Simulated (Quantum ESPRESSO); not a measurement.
Consider YN (Fm-3m).

```
CELL_PARAMETERS angstrom
0.00000 2.43850 2.43850
2.43850 0.00000 2.43850
2.43850 2.43850 0.00000
ATOMIC_POSITIONS crystal
Y 0.00000 0.00000 0.00000
N 0.50000 0.50000 0.50000
```

Absorber: atom 1, with 6 N at 2.44 Å (octahedral, site symmetry m-3m). Method: Quantum ESPRESSO XSpectra, PBE, excited-electron core hole (neutral cell), 12-atom cell with 6.0 Å between holes, 5×4×5 k points, dipole transitions, Lorentzian half width 0.75 eV up to 4 eV, rising linearly to 1.75 eV at 25 eV (not a setting of the program: the run's 0.4 eV curve was folded afterwards with a further Lorentzian).

Q: Predict the near-edge structure at the Y L₃ edge.

Main maxima up to 30 eV above the zero (height): 3.9 eV (3.32), 13.0 eV (0.58), 18.4 eV (0.54) and 25.4 eV (0.57). At an L edge the dipole rule selects empty d (and weakly s) states on the absorber, and the strong line at the onset measures the empty part of its d band. 

The Y L₃ spectrum (energy from the energy zero of the input (xe0, at the border of filled and empty states); intensity scaled to a mean of 1 over the first 20 eV; folded afterwards to Lorentzian half width 0.75 eV up to 4 eV, rising linearly to 1.75 eV at 25 eV; the points at xe0, where the cut of filled states can leave a spike, are interpolated):

| E (eV) | intensity |
| --- | --- |
| -2.0 | 0.20 |
| -1.4 | 0.28 |
| -0.8 | 0.42 |
| -0.2 | 0.73 |
| 0.4 | 1.23 |
| 1.0 | 1.75 |
| 1.6 | 1.80 |
| 2.2 | 1.94 |
| 2.8 | 2.35 |
| 3.4 | 2.93 |
| 4.0 | 3.29 |
| 4.6 | 2.57 |
| 5.2 | 1.79 |
| 5.8 | 1.33 |
| 6.4 | 1.00 |
| 7.0 | 0.77 |
| 7.6 | 0.65 |
| 8.2 | 0.58 |
| 8.8 | 0.52 |
| 9.4 | 0.48 |
| 10.0 | 0.46 |
| 10.6 | 0.46 |
| 11.2 | 0.46 |
| 11.8 | 0.49 |
| 12.4 | 0.55 |
| 13.0 | 0.58 |
| 13.6 | 0.54 |
| 14.2 | 0.47 |
| 14.8 | 0.42 |
| 15.4 | 0.39 |
| 16.0 | 0.38 |
| 16.6 | 0.40 |
| 17.2 | 0.45 |
| 17.8 | 0.51 |
| 18.4 | 0.54 |
| 19.0 | 0.52 |
| 19.6 | 0.49 |
| 20.2 | 0.46 |
| 20.8 | 0.45 |
| 21.4 | 0.45 |
| 22.0 | 0.44 |
| 22.6 | 0.44 |
| 23.2 | 0.46 |
| 23.8 | 0.50 |
| 24.4 | 0.54 |
| 25.0 | 0.56 |
| 25.6 | 0.56 |
| 26.2 | 0.54 |
| 26.8 | 0.50 |
| 27.4 | 0.45 |
| 28.0 | 0.42 |
| 28.6 | 0.41 |
| 29.2 | 0.41 |
| 29.8 | 0.43 |
| 30.4 | 0.46 |
| 31.0 | 0.50 |
| 31.6 | 0.53 |

Only the L₃ part is meant: spin–orbit coupling of the core level isn't computed and the L₂ copy isn't added. The holes are only 6.0 Å apart, so the shape is probably not converged with cell size; no larger cell was run here. The structure is a published determination, not relaxed.

Measured cost of the runs behind these results (PBE, YN, cutoff 44 Ry), all on 4 MPI ranks of Arm Neoverse V1, shared host:

| program | run | atoms | k-mesh | core hole | wall time |
| --- | --- | --- | --- | --- | --- |
| Quantum ESPRESSO's pw.x | SCF | 2 | 9×9×9 | – | 4.3 s |
| Quantum ESPRESSO's pw.x | SCF | 12 | 5×5×5 | XCH | 1.9 min |
| Quantum ESPRESSO's xspectra.x | absorption spectrum | 12 | 5×4×5 | XCH | 9.9 min |

Each time is that of one step. Some steps read the files of earlier runs, which need not all be listed here.

[Banner, clock and machine lines of the logs are left out without a mark of their own.]

[Logs are printed without paths, hosts, clocks, repeated set-up lines and the standing remarks that a program may print on its own settings, such as how far it seeks lower states.]

[Hosts, paths, dates, database ids (printed as entryN), source tags and the programs' standing remarks are cut or masked in the printed files.]

[Lists of maxima count a maximum above −3 eV only where it reaches 4 % of the highest in the window and stands out from its surroundings by 2 % of it (1.5 % where it reaches 55 %); shoulders and weaker maxima are passed over, and of the rest the first, up to two pre-edge ones and the few strongest are named.]

[This study's Quantum ESPRESSO runs used version 7.5.]
